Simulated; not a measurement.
# MgO (Fm-3m): V_O, q = +2, part 2 of 2

Wanted: the geometry of V_O at charge +2 in MgO (Fm-3m), and the states that it brings. We take a cell of 54 host atoms with 1 O taken out.

Plane-wave PAW DFT, r2SCAN; relaxation and single points of a defect supercell at fixed charge in a uniform background.

So far: The starting structure; Relaxation, r2SCAN.

## Step 3: Single point on the relaxed structure

Level of this step: plane-wave PAW DFT, r2SCAN; single point of a charged defect supercell on the structure relaxed with r2SCAN; PAW set soft_1.

The relaxed structure is kept and the sampling changed to a 2×2×2 shifted mesh. This run also reports how far each state near the gap is spread.

The sampling is now a 2×2×2 shifted mesh.

Contents of qp2.point/input.yaml:

```yaml
crystal:
  checkpoint: "../qp2.relax.run"
  host: checkpoint
total_charge: 2
basis:
  ecutwfc: 500
  xc_grid: 2
hamiltonian:
  xc: r2scan
  pseudopotentials: { kind: paw, paw: { folder: soft_1 } }
kpoints:
  mp_grid: { grid: [2, 2, 2], shift: [0.5, 0.5, 0.5] }
scf:
  occupations: { method: fermi_dirac, width: 0.01 }
  max_iter: 100
output:
  forces: true
  eigenvalues: true
  charged_corrections:
    epsilon: 3.24
    static_epsilon: 10.37
    defect_position: [0.5, 0.5, 0.5]
  eigenstates: { localisation: true }
  populations: true
  band_densities: [{ bands: [v1, v1] }, { bands: [c1, c1] }]
  write_density: true
  write_potential: true
  volumetric_format: npy
checkpoint:
  read: "../qp2.relax.run"
  write: "../qp2.point.run"
  compress: false
  write_wavefunctions: false
  write_every: 100000
```

Launch:

```console
$ dft run input.yaml --threads 4 --pin off --max-ram 7536MiB --backend cpu --events-out ev --progress --plain --runs-dir out
```

Numbers of over 12 decimals in the logs are rounded to 6 here.

Output:

```text
[...]
crystal.checkpoint: the structure is that of <dir>, a `relax` run, at its step 5: its result, under r2scan at a charge of 2 e; 53 atoms read, 0 with a starting moment; crystal.structure_sha256 for this input is
[...]
Crystal: 53 atoms, lattice volume = 502.776 Å³
Basis set: ecut = 500 eV, 12675 PW (Γ), exchange–correlation on 144×144×144 points (8 copies of the dense FFT grid, shifted against one another)
Bands: 265, of which v1, the nominal top of the filled ones, is band 212 counted from 1 (211 counted from 0)
Symmetry: 1 space group operations
[...]
k-points: 4 of 8 (time reversal used)
[...]
SCF iter   6: F=-66902.073763 eV  HF=-66902.073763 eV  |F-HF|=2.93e-8  |Δ(HF+E_count)|=   6.90e-7  Δρ=5.91e-6  dr2=9.94e-8  dr2_τ=1.45e-8  ethr=2.36e-11  ⟨swp⟩=9.5  Hψ=7278  notcnv=0
SCF 1 converged in 6 iterations: F = -66902.073763 eV  dr2 = 9.94e-8
[...]
SCF converged after 6 iterations
Free energy (F): -66902.073763 eV
[...]
Internal energy: -66902.073763 eV  (E = F + TS)
E sigma→0 (E₀):  -66902.073763 eV
Fermi energy:    9.012818 eV
[...]
--- Forces (eV/Å), atoms counted from 1 ---
  atom   1  Mg    -0.00047557    -0.00031185    -0.00046095
  atom   2  O     -0.00202198    -0.00255568    -0.00253936
  [... 13 atoms left out ...]
  atom  16  O      0.00141414    -0.00112921     0.00035078
  [... 11 atoms left out ...]
  atom  28  Mg    -0.00679890    -0.00508114     0.03877766
  [... 2 atoms left out ...]
  atom  31  O     -0.00157487    -0.00096468     0.00159409
  atom  32  Mg    -0.00550332     0.03817769    -0.00629679
  atom  33  O      0.01096895    -0.01159226     0.01173731
  atom  34  Mg    -0.03984810     0.00632287     0.00453891
  [... 9 atoms left out ...]
  atom  44  Mg     0.03841827    -0.00601172    -0.00626158
  atom  45  O     -0.01205833     0.01228548     0.01131351
  atom  46  Mg     0.00490553    -0.03903376     0.00514418
  [... 3 atoms left out ...]
  atom  50  Mg     0.00559210     0.00605208    -0.03862776
  [... 3 atoms left out ...]
  max |Σ_I F_I| component: 1.04e-2 eV/Å
--- Charged-cell corrections in eV (Makov–Payne, q = +2.000 e, ε = 3.240 of the electrons, 10.370 with the ions) ---
[...]
E_corr1          = +3.228629  (monopole, q²α_M/2εL)
  F Makov-Payne    = n/a  (the rows are of the electrons' constant alone; dft place-levels tells what screens the charge)
[...]
--- Band table (eV) ---
[...]
[... further k-points left out ...]
--- Löwdin populations: 53 sites ---
  site symbol       q [e]
     0     Mg      8.4192
     1      O      7.4124
  [... 13 atoms left out ...]
    15      O      7.3985
  [... 11 atoms left out ...]
    27     Mg      8.4476
  [... 2 atoms left out ...]
    30      O      7.3985
    31     Mg      8.4476
    32      O      7.3983
    33     Mg      8.4476
  [... 9 atoms left out ...]
    43     Mg      8.4476
    44      O      7.3983
    45     Mg      8.4476
  [... 3 atoms left out ...]
    49     Mg      8.4476
  [... 3 atoms left out ...]
  spilling = 0.008475 (of n_electrons = 424.000000)
--- Band densities, each state counted as filled ---
  window                                       electrons  max residual (eV)  cut levels
  bands: [v1, v1]                               2.000000             3.3e-9           1
  bands: [c1, c1]                               2.000000             2.6e-4           0
```

Run time: 54 s. Hardware: 4 threads of Arm Neoverse V2, shared host; peak memory 3.3 GiB.

Reading the cycles: dr2 is the Hartree energy of the density residual (eV), the measure of convergence; HF is the Harris–Foulkes estimate of the energy, which meets the free energy F at convergence.

Under r2SCAN at a 2×2×2 shifted mesh the largest force component on this structure is 0.04 eV/Å.

States next to the filling edge at the first k-point, on the run's own zero (eigenstates.tsv). The participation number counts the atoms that a state is spread over, of 53; bands count from 0.

```csv
spin,band,energy (eV),occupation,participation,largest share on,share
both,206,7.072,2.00,23.0,O53,0.08
both,207,7.086,2.00,23.0,O2,0.09
both,208,7.210,2.00,24.7,O8,0.07
both,209,7.210,2.00,24.7,O20,0.07
both,210,7.475,2.00,26.2,O47,0.06
both,211,7.475,2.00,26.2,O35,0.06
both,212,10.543,0.00,13.4,Mg28,0.11
both,213,14.044,0.00,51.4,Mg28,0.02
both,214,15.175,0.00,32.5,Mg32,0.05
both,215,15.475,0.00,16.6,Mg28,0.10
both,216,15.476,0.00,16.6,Mg32,0.12
```

Under r2SCAN at the first k-point of a 2×2×2 shifted mesh, the highest filled state is spread over 26 of 53 atoms, and the lowest empty one, 3.07 eV above it, is spread over 13 of 53 atoms.

Valence electrons by atom (Löwdin), nearest atoms first, with the excess over far atoms of the same element, which can also hold differences between inequivalent host sites (the log counts sites from 0):

```csv
atom,distance from the centre (Å),electrons,excess
Mg50,2.28,8.448,0.015
Mg34,2.29,8.448,0.015
Mg32,2.29,8.448,0.015
Mg46,2.29,8.448,0.015
Mg44,2.29,8.448,0.015
Mg28,2.29,8.448,0.015
O33,2.91,7.398,-0.020
O31,2.91,7.399,-0.020
```

Smooth density of the highest filled band in the ac plane at fractional y = 0.500, through the centre, with atoms of O within 0.45 Å of it.

Ten steps, logarithmic in the rise over the least value, from '0' (0.00 × 1e-2 Å⁻³) to '9' (9.37 × 1e-2 Å⁻³), each cell a mean:
```
0011000001100000012320000
0133310002331000024553100
0246642002565210024786310
0247874101478641013699631
0136875200246763101479852
0013564210012553100146652
0001233210000232100013432
0000011100000011000000111
0122100000000000012210000
0245310000000000013442000
0147730000000000013674100
0026852000000000001487300
0003774100000000000168520
0001465200000000000136531
0000133200000000000012321
0000001100000000000000110
1222100001210000012210000
1355310002442000013443100
1468742002576320014676310
0258974101368752013688520
0136986300135763102477631
0013575310001453100245431
0001244310000122100012210
0000011100000000000000000
```
Columns run along a (8.9 Å), rows up along c (8.9 Å). Atoms in or near the plane, at fractional coordinates: O at (0.17, 0.17), O at (0.17, 0.50), O at (0.17, 0.83), O at (0.50, 0.17), O at (0.50, 0.83), O at (0.83, 0.17), O at (0.83, 0.50), O at (0.83, 0.83).

Smooth density of the lowest empty band in the ac plane at fractional y = 0.500, through the centre, with atoms of O within 0.45 Å of it.

Values in Å⁻³, 13 rows by 16 columns, each cell a mean:
```
0.00 0.01 0.00 0.00 0.00 0.00 0.00 0.01 0.01 0.00 0.00 0.00 0.00 0.00 0.00 0.00
0.00 0.01 0.03 0.01 0.00 0.00 0.00 0.02 0.03 0.00 0.00 0.00 0.00 0.00 0.00 0.00
0.00 0.00 0.02 0.07 0.01 0.00 0.00 0.04 0.06 0.00 0.00 0.00 0.00 0.00 0.00 0.00
0.00 0.00 0.00 0.01 0.00 0.01 0.02 0.01 0.01 0.00 0.00 0.00 0.00 0.00 0.00 0.00
0.00 0.00 0.00 0.00 0.01 0.04 0.07 0.07 0.05 0.02 0.00 0.00 0.00 0.00 0.00 0.00
0.00 0.01 0.01 0.01 0.01 0.05 0.11 0.14 0.12 0.07 0.02 0.00 0.02 0.01 0.01 0.00
0.00 0.01 0.04 0.07 0.01 0.03 0.09 0.14 0.16 0.12 0.06 0.01 0.05 0.05 0.02 0.01
0.00 0.00 0.00 0.00 0.00 0.01 0.04 0.09 0.12 0.12 0.07 0.02 0.00 0.01 0.00 0.00
0.00 0.00 0.00 0.00 0.00 0.00 0.00 0.02 0.04 0.06 0.04 0.01 0.00 0.00 0.00 0.00
0.00 0.00 0.00 0.00 0.00 0.00 0.00 0.02 0.01 0.01 0.01 0.00 0.02 0.01 0.00 0.00
0.00 0.00 0.00 0.00 0.00 0.00 0.00 0.03 0.06 0.01 0.00 0.00 0.04 0.04 0.01 0.00
0.00 0.00 0.00 0.00 0.00 0.00 0.00 0.01 0.02 0.00 0.00 0.00 0.00 0.01 0.02 0.01
0.00 0.00 0.00 0.00 0.00 0.00 0.00 0.00 0.01 0.00 0.00 0.00 0.00 0.00 0.00 0.00
```
Columns run along a (8.9 Å), rows up along c (8.9 Å). Atoms in or near the plane, at fractional coordinates: O at (0.17, 0.17), O at (0.17, 0.50), O at (0.17, 0.83), O at (0.50, 0.17), O at (0.50, 0.83), O at (0.83, 0.17), O at (0.83, 0.50), O at (0.83, 0.83).

Valence density in the ac plane at fractional y = 0.500, through the centre, with atoms of O within 0.45 Å of it. It is the smooth field of the valence electrons, not physical close to the nuclei.

Ten even steps from '_' (0.0 e/Å³) to '@' (7.3 e/Å³), each cell a mean:
```
__________________________________________________
______..______________..______________....________
____..====..________..====::________..--++--..____
____..**@@++..______..++@@**..________--%%%%--____
______--%%##::________--####--________..++##==..__
______..::--::__________::--::__________..::::..__
__________________________________________________
__________________________________________________
__________________________________________________
____......____________________________....________
____::==++::________________________..--++--______
____..**@@**..______________________..==@@##::____
______--##**::________________________..**##==..__
________::--..__________________________..--::..__
__________________________________________________
__________________________________________________
__________________________________________________
____......__________......____________....________
____::++==..________..==**--________..==**--..____
____::##@@++..______..++@@##::________--@@%%--____
____..--##**::________::++**--________..++##--..__
________::--..__________..::..__________..::::____
__________________________________________________
__________________________________________________
```
Columns run along a (8.9 Å), rows up along c (8.9 Å). Atoms in or near the plane, at fractional coordinates: O at (0.17, 0.17), O at (0.17, 0.50), O at (0.17, 0.83), O at (0.50, 0.17), O at (0.50, 0.83), O at (0.83, 0.17), O at (0.83, 0.50), O at (0.83, 0.83).

From the caveats of place-levels on the r2SCAN run of this state at a 2×2×2 shifted mesh, each cut to its opening words:

- charge +2: its alignment with the host at atomic sites is doubtful: the cell is too small to show whether the defect's potential has decayed: take a larger one

## Step 4: Results

| Item | Value |
| --- | --- |
| charge | +2 |
| total moment | none, the run has no spin polarisation |
| energy gained in the first finished relaxation of this state as set up | 3.22 eV, from the randomly displaced start |
| largest displacement from the ideal sites | 0.19 Å |
| atoms nearest to the centre | Mg 2.28, Mg 2.29, Mg 2.29, Mg 2.29, Mg 2.29, Mg 2.29 Å |
| correction by place-levels, image charge and alignment (r2SCAN) | 0.69 eV |
| highest filled state at the first k-point | spread over 26 of 53 atoms |
| lowest empty state at the first k-point | 3.07 eV above it, spread over 13 of 53 atoms |

What this shows: At charge +2 the cell relaxes by 3.22 eV from its start (a figure that depends in part on that start) in its first finished relaxation; after the last one (r2SCAN) atoms stand up to 0.19 Å from the ideal sites; at the first k-point the highest filled state is spread over 26 of 53 atoms and the lowest empty one lies 3.07 eV above it. place-levels (r2SCAN) holds charge +2 at 0 μB, and puts (+2/+1) at 1.63 eV above the valence top, with a gap of 5.68 eV. The energy fell by 3.224 eV from the randomly displaced start; against the sites as typed, Mg34 ends farthest off, by 0.19 Å, once the mean shift is taken out. Against a neutral run at the same places, place-levels reads the difference in charge as narrow (0.70 Å where it is widest against the cell, wide from 1.26 Å); the carrier so read can be that of either run. What this leaves open: the images are only 8.9 Å apart; r2SCAN makes the gap too small and tends to spread out bound carriers.

[Logs are printed without paths, hosts, clocks, repeated set-up lines and the standing remarks that a program may print on its own settings, such as how far it seeks lower states.]

[Hosts, paths, dates, database ids (printed as entryN), source tags and the programs' standing remarks are cut or masked in the printed files.]

[A defect's name tells the site on which it was built; relaxed atoms can leave that site.]

[For some hosts the program warned that the k-mesh of the response run may be too coarse for force constants and the static dielectric constant; such warnings are not shown here.]
